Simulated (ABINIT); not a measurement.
# CdTe (F-43m): a self-consistent loop beyond G0W0, cycle by cycle

How far does self-consistency move the gap of CdTe (F-43m)?

Calculated with ABINIT 10.8.3; PBE and many-body steps on it, plane waves.

**What was measured.**

- Gap 1.48 ± 0.02 eV: direct optical gap from Tauc analysis, 1.5 h deposition; UV-vis diffuse reflectance; film (electrodeposited 1.5 h on FTO, Te-rich) (“Electrodeposition of CdTe Thin Films for Solar Energy Water Splitting”, 2020, pmc:7177234).

- Gap 1.592 eV: near-band-edge L1 bound-exciton energy extrapolated to 0 K (Varshni), slightly below the true gap; temperature-dependent photoluminescence; 0 K; bulk crystal (vertical Bridgman single crystal) (“Photoluminescence characteristics of Cd1-xMnxTe single crystals grown by the vertical Bridgman method”, 2012, pmc:3275455).

- Gap 1.32 ± 0.02 eV: direct optical gap from Tauc analysis, 2.5 h deposition; UV-vis diffuse reflectance; film (electrodeposited 2.5 h on FTO, nearly stoichiometric) (“Electrodeposition of CdTe Thin Films for Solar Energy Water Splitting”, 2020, pmc:7177234).

This is a report of a sequence of runs, with most program output left out.

### Step 1. The structure

It takes space group F-43m (No. 216, cubic). The conventional cell has a = 6.480 Å, b = 6.480 Å, c = 6.480 Å, α = 90.00°, β = 90.00°, γ = 90.00°. Nearest to Cd lie 4 Te at 2.81 Å. Te has 4 Cd at 2.81 Å nearest. Farther neighbours and most contacts between anions are not listed.

The cell and positions come from the Crystallography Open Database and are kept as given unless a step says otherwise. Spin-orbit coupling is left out unless a step names it.

### Step 2. Empty states on the mesh, 4×4×4 mesh, 105 bands

This step: ABINIT 10.8.3; DFT, PBE, plane waves, norm-conserving pseudopotentials.

The sums over transitions need many empty states on a uniform mesh; this step solves for them.

run.abi

```
acell 3*1.0 Angstrom
rprim 
  0.000000000000 3.240000000000 3.240000000000
  3.240000000000 0.000000000000 3.240000000000
  3.240000000000 3.240000000000 0.000000000000
ntypat 2
znucl 48 52
natom 2
typat 1 2
xred 
  0.000000000000 0.000000000000 0.000000000000
  0.250000000000 0.250000000000 0.250000000000
pp_dirpath "pseudos"
pseudos "Cd.upf, Te.upf"
ecut 47
ngkpt 4 4 4
nshiftk 1
shiftk 0 0 0
kptopt 1
chksymbreak 0
iscf -2
irdden 1
istwfk *1
nband 105
nbdbuf 8
tolwfr 1e-09
nstep 60
prtvol 0
indata_prefix "in"
outdata_prefix "out"
tmpdata_prefix "tmp"
```

The run is started by

```sh
OMP_NUM_THREADS=1 mpirun -n 8 abinit run.abi > log
```

Elapsed: 33 s, on 8 MPI ranks of Arm Neoverse V1, shared host; peak memory 0.71 GiB.

This step gave:

| Quantity | Value |
| --- | --- |
| gap | 0.7714 eV |
| k of the valence top | 0, 0, 0 |
| k of the conduction bottom | 0, 0, 0 |
| least direct gap | 0.7714 eV |
| k points computed | 8 |
| lowest point of the top converged band, above the valence top | 57.0840 eV |

On this mesh the gap is 0.771 eV.

The density comes from a self-consistent run that is not shown.

### Step 3. Screening, 4×4×4 mesh, 97 bands, screening to 108.8 eV

The RPA dielectric matrix is built and inverted for each q.

This step: RPA screening on PBE, plane waves, norm-conserving pseudopotentials.

Changes to run.abi since step 2:

```diff
@@ -20,10 +20,11 @@
 chksymbreak 0
-iscf -2
-irdden 1
 istwfk *1
-nband 105
-nbdbuf 8
-tolwfr 1e-09
-nstep 60
-prtvol 0
+occopt 1
+irdwfk 1
+optdriver 3
+nband 97
+ecuteps 4
+inclvkb 2
+awtr 1
+symchi 1
 indata_prefix "in"
```

Wall time 35 s (8 MPI ranks); peak memory 2.3 GiB.

This step gave:

| Item | Value |
| --- | --- |
| ε∞ with local fields, on this mesh, along the program's q direction | 28.42 |
| the same without local fields | 29.81 |
| plasma frequency | 27.01 eV |
| plane waves in the screening matrix | 169 |

Local fields lower ε∞ by 5 %.

### Step 4. G0W0

The self-energy is evaluated for the states that the input lists, and the levels follow from it, in one-shot runs by the linearised quasiparticle equation.

This step: G0W0 on PBE, plane waves, norm-conserving pseudopotentials.

Changes to run.abi since step 3:

```diff
@@ -23,8 +23,15 @@
 irdwfk 1
-optdriver 3
+optdriver 4
 nband 97
+gwcalctyp 0
+ecutsigx 47
+symsigma 1
+nkptgw 1
+kptgw 
+  0.0000000000 0.0000000000 0.0000000000
+bdgw 
+  16 22
 ecuteps 4
-inclvkb 2
-awtr 1
-symchi 1
+irdscr 1
+ppmodel 1
 indata_prefix "in"
```

The job ended after 4.9 s (8 MPI ranks; peak memory 1.9 GiB; 38 s of CPU time).

Numbers from this step:

```
G0W0 gap on the points computed              : 1.868 eV
starting gap on the mesh                     : 0.7714 eV
k of the valence top                         : 0, 0, 0
k of the conduction bottom                   : 0, 0, 0
Z at the valence top                         : 0.796
Z at the conduction bottom                   : 0.808
least direct G0W0 gap on the computed points : 1.868 eV
```

The gap on the mesh goes from 0.77 eV to 1.87 eV, a correction of +1.10 eV.

### Step 5. QSGW, cycle 1

This step: QSGW on PBE, plane waves, norm-conserving pseudopotentials.

Changes to run.abi since step 4:

```diff
@@ -25,10 +25,24 @@
 nband 97
-gwcalctyp 0
+gwcalctyp 28
 ecutsigx 47
-symsigma 1
-nkptgw 1
+symsigma 0
+nkptgw 8
 kptgw 
   0.0000000000 0.0000000000 0.0000000000
+  0.2500000000 0.0000000000 0.0000000000
+  0.5000000000 0.0000000000 0.0000000000
+  0.2500000000 0.2500000000 0.0000000000
+  0.5000000000 0.2500000000 0.0000000000
+  -0.2500000000 0.2500000000 0.0000000000
+  0.5000000000 0.5000000000 0.0000000000
+  -0.2500000000 0.5000000000 0.2500000000
 bdgw 
-  16 22
+  11 28
+  11 28
+  11 28
+  11 28
+  11 28
+  11 28
+  11 28
+  11 28
 ecuteps 4
```

The job ended after 3.3 min (8 MPI ranks; peak memory 4.7 GiB; 26 min of CPU time).

This step gave:

```yaml
quasiparticle_gap_on_the_mesh: 2.102 eV
gap_of_the_density_functional_on_the_mesh: 0.7714 eV
k_of_the_valence_top: 0, 0, 0
k_of_the_conduction_bottom: 0, 0, 0
z_at_the_valence_top: 1
z_at_the_conduction_bottom: 1
least_direct_quasiparticle_gap_on_the_computed_points: 2.102 eV
```

Against G0W0 in ABINIT (4×4×4 mesh, 97 bands, screening to 108.8 eV, Godby-Needs plasmon pole), the gap moves by +0.234 eV.

### Step 6. Screening, 4×4×4 mesh, 97 bands, screening to 108.8 eV

This step: RPA screening on PBE, plane waves, norm-conserving pseudopotentials.

run.abi

```
acell 3*1.0 Angstrom
rprim 
  0.000000000000 3.240000000000 3.240000000000
  3.240000000000 0.000000000000 3.240000000000
  3.240000000000 3.240000000000 0.000000000000
ntypat 2
znucl 48 52
natom 2
typat 1 2
xred 
  0.000000000000 0.000000000000 0.000000000000
  0.250000000000 0.250000000000 0.250000000000
pp_dirpath "pseudos"
pseudos "Cd.upf, Te.upf"
ecut 47
ngkpt 4 4 4
nshiftk 1
shiftk 0 0 0
kptopt 1
chksymbreak 0
istwfk *1
occopt 1
irdwfk 1
optdriver 3
nband 97
ecuteps 4
inclvkb 2
awtr 1
symchi 1
gwcalctyp 28
mbpt_sciss 1.381 eV
nqptdm 1
qptdm 
  0 0 0
indata_prefix "in"
outdata_prefix "out"
tmpdata_prefix "tmp"
```

Wall time 7.6 s (8 MPI ranks); peak memory 2 GiB.

This step gave:

* ε∞ with local fields, on this mesh, along the program's q direction: 14.15
* the same without local fields: 14.89
* plasma frequency: 27.01 eV
* plane waves in the screening matrix: 169

This screening uses the functional's bands under a rigid shift, the mean opening of the cycle before.

### Step 7. Screening, 4×4×4 mesh, 97 bands, screening to 108.8 eV

This step: RPA screening on PBE from quasiparticle energies and orbitals, plane waves, norm-conserving pseudopotentials.

Changes to run.abi since step 6:

```diff
@@ -29,7 +29,13 @@
 symchi 1
+irdqps 1
 gwcalctyp 28
-mbpt_sciss 1.381 eV
-nqptdm 1
+nqptdm 7
 qptdm 
-  0 0 0
+  0.2500000000 0.0000000000 0.0000000000
+  0.5000000000 0.0000000000 0.0000000000
+  0.2500000000 0.2500000000 0.0000000000
+  0.5000000000 0.2500000000 0.0000000000
+  -0.2500000000 0.2500000000 0.0000000000
+  0.5000000000 0.5000000000 0.0000000000
+  -0.2500000000 0.5000000000 0.2500000000
 indata_prefix "in"
```

mrgscr.stdin

```
2
merged
q0_SCR
out_SCR
1
```

The run is started by

```sh
OMP_NUM_THREADS=1 mpirun -n 8 abinit run.abi > log; mrgscr < mrgscr.stdin
```

Run time: 31 s. Hardware: 8 MPI ranks; peak memory 2.1 GiB; 4.1 min of CPU time.

Numbers from this step:

```
plasma frequency                    : 27.01 eV
plane waves in the screening matrix : 169
```

This screening reads the quasiparticle levels of the cycle before.

### Step 8. QSGW, cycle 2

The corrected levels of the last cycle go back in.

This step: QSGW on PBE, plane waves, norm-conserving pseudopotentials.

Changes to run.abi since step 7:

```diff
@@ -23,12 +23,10 @@
 irdwfk 1
-optdriver 3
+optdriver 4
 nband 97
-ecuteps 4
-inclvkb 2
-awtr 1
-symchi 1
-irdqps 1
 gwcalctyp 28
-nqptdm 7
-qptdm 
+ecutsigx 47
+symsigma 0
+nkptgw 8
+kptgw 
+  0.0000000000 0.0000000000 0.0000000000
   0.2500000000 0.0000000000 0.0000000000
@@ -40,2 +38,15 @@
   -0.2500000000 0.5000000000 0.2500000000
+bdgw 
+  11 28
+  11 28
+  11 28
+  11 28
+  11 28
+  11 28
+  11 28
+  11 28
+ecuteps 4
+irdscr 1
+ppmodel 1
+irdqps 1
 indata_prefix "in"
```

The run is started by

```sh
OMP_NUM_THREADS=1 mpirun -n 8 abinit run.abi > log
```

Wall time 3.5 min (8 MPI ranks); peak memory 4.7 GiB; 28 min of CPU time.

Numbers from this step:

```yaml
quasiparticle_gap_on_the_mesh: 2.173 eV
gap_of_the_density_functional_on_the_mesh: 0.7714 eV
k_of_the_valence_top: 0, 0, 0
k_of_the_conduction_bottom: 0, 0, 0
least_direct_quasiparticle_gap_on_the_computed_points: 2.173 eV
```

Against the cycle before, the gap moves by +0.071 eV.

### Step 9. Screening, 4×4×4 mesh, 97 bands, screening to 108.8 eV

This step: RPA screening on PBE, plane waves, norm-conserving pseudopotentials.

run.abi

```
acell 3*1.0 Angstrom
rprim 
  0.000000000000 3.240000000000 3.240000000000
  3.240000000000 0.000000000000 3.240000000000
  3.240000000000 3.240000000000 0.000000000000
ntypat 2
znucl 48 52
natom 2
typat 1 2
xred 
  0.000000000000 0.000000000000 0.000000000000
  0.250000000000 0.250000000000 0.250000000000
pp_dirpath "pseudos"
pseudos "Cd.upf, Te.upf"
ecut 47
ngkpt 4 4 4
nshiftk 1
shiftk 0 0 0
kptopt 1
chksymbreak 0
istwfk *1
occopt 1
irdwfk 1
optdriver 3
nband 97
ecuteps 4
inclvkb 2
awtr 1
symchi 1
gwcalctyp 28
mbpt_sciss 1.483 eV
nqptdm 1
qptdm 
  0 0 0
indata_prefix "in"
outdata_prefix "out"
tmpdata_prefix "tmp"
```

Run time: 7.6 s. Hardware: 8 MPI ranks; peak memory 2 GiB.

Numbers from this step:

```
ε∞ with local fields, on this mesh, along the program's q direction : 13.73
the same without local fields                                       : 14.45
plasma frequency                                                    : 27.01 eV
plane waves in the screening matrix                                 : 169
```

This screening uses the functional's bands under a rigid shift, the mean opening of the cycle before.

### Step 10. Screening, 4×4×4 mesh, 97 bands, screening to 108.8 eV

This step: RPA screening on PBE from quasiparticle energies and orbitals, plane waves, norm-conserving pseudopotentials.

Changes to run.abi since step 9:

```diff
@@ -29,7 +29,13 @@
 symchi 1
+irdqps 1
 gwcalctyp 28
-mbpt_sciss 1.483 eV
-nqptdm 1
+nqptdm 7
 qptdm 
-  0 0 0
+  0.2500000000 0.0000000000 0.0000000000
+  0.5000000000 0.0000000000 0.0000000000
+  0.2500000000 0.2500000000 0.0000000000
+  0.5000000000 0.2500000000 0.0000000000
+  -0.2500000000 0.2500000000 0.0000000000
+  0.5000000000 0.5000000000 0.0000000000
+  -0.2500000000 0.5000000000 0.2500000000
 indata_prefix "in"
```

mrgscr.stdin is that of step 7.

The run is started by

```sh
OMP_NUM_THREADS=1 mpirun -n 8 abinit run.abi > log; mrgscr < mrgscr.stdin
```

The job ended after 32 s (8 MPI ranks; peak memory 2.1 GiB).

Numbers from this step:

```
plasma frequency                    : 27.01 eV
plane waves in the screening matrix : 169
```

This screening reads the quasiparticle levels of the cycle before.

### Step 11. QSGW, cycle 3

This step: QSGW on PBE, plane waves, norm-conserving pseudopotentials.

Changes to run.abi since step 10:

```diff
@@ -23,12 +23,10 @@
 irdwfk 1
-optdriver 3
+optdriver 4
 nband 97
-ecuteps 4
-inclvkb 2
-awtr 1
-symchi 1
-irdqps 1
 gwcalctyp 28
-nqptdm 7
-qptdm 
+ecutsigx 47
+symsigma 0
+nkptgw 8
+kptgw 
+  0.0000000000 0.0000000000 0.0000000000
   0.2500000000 0.0000000000 0.0000000000
@@ -40,2 +38,15 @@
   -0.2500000000 0.5000000000 0.2500000000
+bdgw 
+  11 28
+  11 28
+  11 28
+  11 28
+  11 28
+  11 28
+  11 28
+  11 28
+ecuteps 4
+irdscr 1
+ppmodel 1
+irdqps 1
 indata_prefix "in"
```

The run is started by

```sh
OMP_NUM_THREADS=1 mpirun -n 8 abinit run.abi > log
```

It took 3.5 min on 8 MPI ranks; peak memory 4.7 GiB.

This step gave:

```yaml
quasiparticle_gap_on_the_mesh: 2.274 eV
gap_of_the_density_functional_on_the_mesh: 0.7714 eV
k_of_the_valence_top: 0, 0, 0
k_of_the_conduction_bottom: 0, 0, 0
least_direct_quasiparticle_gap_on_the_computed_points: 2.274 eV
```

Against the cycle before, the gap moves by +0.101 eV.

### Step 12. Screening, 4×4×4 mesh, 97 bands, screening to 108.8 eV

This step: RPA screening on PBE, plane waves, norm-conserving pseudopotentials.

run.abi

```
acell 3*1.0 Angstrom
rprim 
  0.000000000000 3.240000000000 3.240000000000
  3.240000000000 0.000000000000 3.240000000000
  3.240000000000 3.240000000000 0.000000000000
ntypat 2
znucl 48 52
natom 2
typat 1 2
xred 
  0.000000000000 0.000000000000 0.000000000000
  0.250000000000 0.250000000000 0.250000000000
pp_dirpath "pseudos"
pseudos "Cd.upf, Te.upf"
ecut 47
ngkpt 4 4 4
nshiftk 1
shiftk 0 0 0
kptopt 1
chksymbreak 0
istwfk *1
occopt 1
irdwfk 1
optdriver 3
nband 97
ecuteps 4
inclvkb 2
awtr 1
symchi 1
gwcalctyp 28
mbpt_sciss 1.576 eV
nqptdm 1
qptdm 
  0 0 0
indata_prefix "in"
outdata_prefix "out"
tmpdata_prefix "tmp"
```

It took 7.4 s on 8 MPI ranks; peak memory 2 GiB; 58 s of CPU time.

This step gave:

| Property | Result |
| --- | --- |
| ε∞ with local fields, on this mesh, along the program's q direction | 13.37 |
| the same without local fields | 14.07 |
| plasma frequency | 27.01 eV |
| plane waves in the screening matrix | 169 |

This screening uses the functional's bands under a rigid shift, the mean opening of the cycle before.

### Step 13. Screening, 4×4×4 mesh, 97 bands, screening to 108.8 eV

This step: RPA screening on PBE from quasiparticle energies and orbitals, plane waves, norm-conserving pseudopotentials.

Changes to run.abi since step 12:

```diff
@@ -29,7 +29,13 @@
 symchi 1
+irdqps 1
 gwcalctyp 28
-mbpt_sciss 1.576 eV
-nqptdm 1
+nqptdm 7
 qptdm 
-  0 0 0
+  0.2500000000 0.0000000000 0.0000000000
+  0.5000000000 0.0000000000 0.0000000000
+  0.2500000000 0.2500000000 0.0000000000
+  0.5000000000 0.2500000000 0.0000000000
+  -0.2500000000 0.2500000000 0.0000000000
+  0.5000000000 0.5000000000 0.0000000000
+  -0.2500000000 0.5000000000 0.2500000000
 indata_prefix "in"
```

mrgscr.stdin is that of step 10.

The run is started by

```sh
OMP_NUM_THREADS=1 mpirun -n 8 abinit run.abi > log; mrgscr < mrgscr.stdin
```

Wall time 31 s (8 MPI ranks); peak memory 2.1 GiB; 4.1 min of CPU time.

Numbers from this step:

```yaml
plasma_frequency: 27.01 eV
plane_waves_in_the_screening_matrix: 169
```

This screening reads the quasiparticle levels of the cycle before.

### Step 14. QSGW, cycle 4

This step: QSGW on PBE, plane waves, norm-conserving pseudopotentials.

Changes to run.abi since step 13:

```diff
@@ -23,12 +23,10 @@
 irdwfk 1
-optdriver 3
+optdriver 4
 nband 97
-ecuteps 4
-inclvkb 2
-awtr 1
-symchi 1
-irdqps 1
 gwcalctyp 28
-nqptdm 7
-qptdm 
+ecutsigx 47
+symsigma 0
+nkptgw 8
+kptgw 
+  0.0000000000 0.0000000000 0.0000000000
   0.2500000000 0.0000000000 0.0000000000
@@ -40,2 +38,15 @@
   -0.2500000000 0.5000000000 0.2500000000
+bdgw 
+  11 28
+  11 28
+  11 28
+  11 28
+  11 28
+  11 28
+  11 28
+  11 28
+ecuteps 4
+irdscr 1
+ppmodel 1
+irdqps 1
 indata_prefix "in"
```

The run is started by

```sh
OMP_NUM_THREADS=1 mpirun -n 8 abinit run.abi > log
```

Elapsed: 3.3 min, on 8 MPI ranks; peak memory 4.7 GiB; 27 min of CPU time.

Numbers from this step:

* quasiparticle gap on the mesh: 2.24 eV
* gap of the density functional on the mesh: 0.7714 eV
* k of the valence top: 0, 0, 0
* k of the conduction bottom: 0, 0, 0
* least direct quasiparticle gap on the computed points: 2.24 eV

Against the cycle before, the gap moves by −0.034 eV.

### Step 15. Screening, 4×4×4 mesh, 97 bands, screening to 108.8 eV

This step: RPA screening on PBE, plane waves, norm-conserving pseudopotentials.

run.abi

```
acell 3*1.0 Angstrom
rprim 
  0.000000000000 3.240000000000 3.240000000000
  3.240000000000 0.000000000000 3.240000000000
  3.240000000000 3.240000000000 0.000000000000
ntypat 2
znucl 48 52
natom 2
typat 1 2
xred 
  0.000000000000 0.000000000000 0.000000000000
  0.250000000000 0.250000000000 0.250000000000
pp_dirpath "pseudos"
pseudos "Cd.upf, Te.upf"
ecut 47
ngkpt 4 4 4
nshiftk 1
shiftk 0 0 0
kptopt 1
chksymbreak 0
istwfk *1
occopt 1
irdwfk 1
optdriver 3
nband 97
ecuteps 4
inclvkb 2
awtr 1
symchi 1
gwcalctyp 28
mbpt_sciss 1.545 eV
nqptdm 1
qptdm 
  0 0 0
indata_prefix "in"
outdata_prefix "out"
tmpdata_prefix "tmp"
```

It took 7.2 s on 8 MPI ranks; peak memory 2.1 GiB.

Numbers from this step:

| Quantity | Value |
| --- | --- |
| ε∞ with local fields, on this mesh, along the program's q direction | 13.48 |
| the same without local fields | 14.19 |
| plasma frequency | 27.01 eV |
| plane waves in the screening matrix | 169 |

This screening uses the functional's bands under a rigid shift, the mean opening of the cycle before.

### Step 16. Screening, 4×4×4 mesh, 97 bands, screening to 108.8 eV

This step: RPA screening on PBE from quasiparticle energies and orbitals, plane waves, norm-conserving pseudopotentials.

Changes to run.abi since step 15:

```diff
@@ -29,7 +29,13 @@
 symchi 1
+irdqps 1
 gwcalctyp 28
-mbpt_sciss 1.545 eV
-nqptdm 1
+nqptdm 7
 qptdm 
-  0 0 0
+  0.2500000000 0.0000000000 0.0000000000
+  0.5000000000 0.0000000000 0.0000000000
+  0.2500000000 0.2500000000 0.0000000000
+  0.5000000000 0.2500000000 0.0000000000
+  -0.2500000000 0.2500000000 0.0000000000
+  0.5000000000 0.5000000000 0.0000000000
+  -0.2500000000 0.5000000000 0.2500000000
 indata_prefix "in"
```

mrgscr.stdin is that of step 13.

The run is started by

```sh
OMP_NUM_THREADS=1 mpirun -n 8 abinit run.abi > log; mrgscr < mrgscr.stdin
```

Wall time 27 s (8 MPI ranks); peak memory 2.1 GiB.

This step gave:

```yaml
plasma_frequency: 27.01 eV
plane_waves_in_the_screening_matrix: 169
```

This screening reads the quasiparticle levels of the cycle before.

[end of part 1 of 2]

[Paths, hosts, dates, memory and timing lines, banners, echoed tables and standing remarks are left out of the program output.]

[Logs are printed without paths, hosts, clocks, repeated set-up lines and the standing remarks that a program may print on its own settings, such as how far it seeks lower states.]

[Runs of the session that timed out or met a known fault of the program may be left out.]

[Hosts, paths, dates, database ids (printed as entryN), source tags and the programs' standing remarks are cut or masked in the printed files.]

[G0W0 gaps are taken among the corrected bands and points alone; a level outside them can change the order at an edge.]

[Where the unnamed code stands beside ABINIT at settings called matched, ABINIT's density can come from a denser mesh and the files from another edition; pairs whose starting gaps differed by over 0.03 eV were left out, so agreement reads better than it is.]
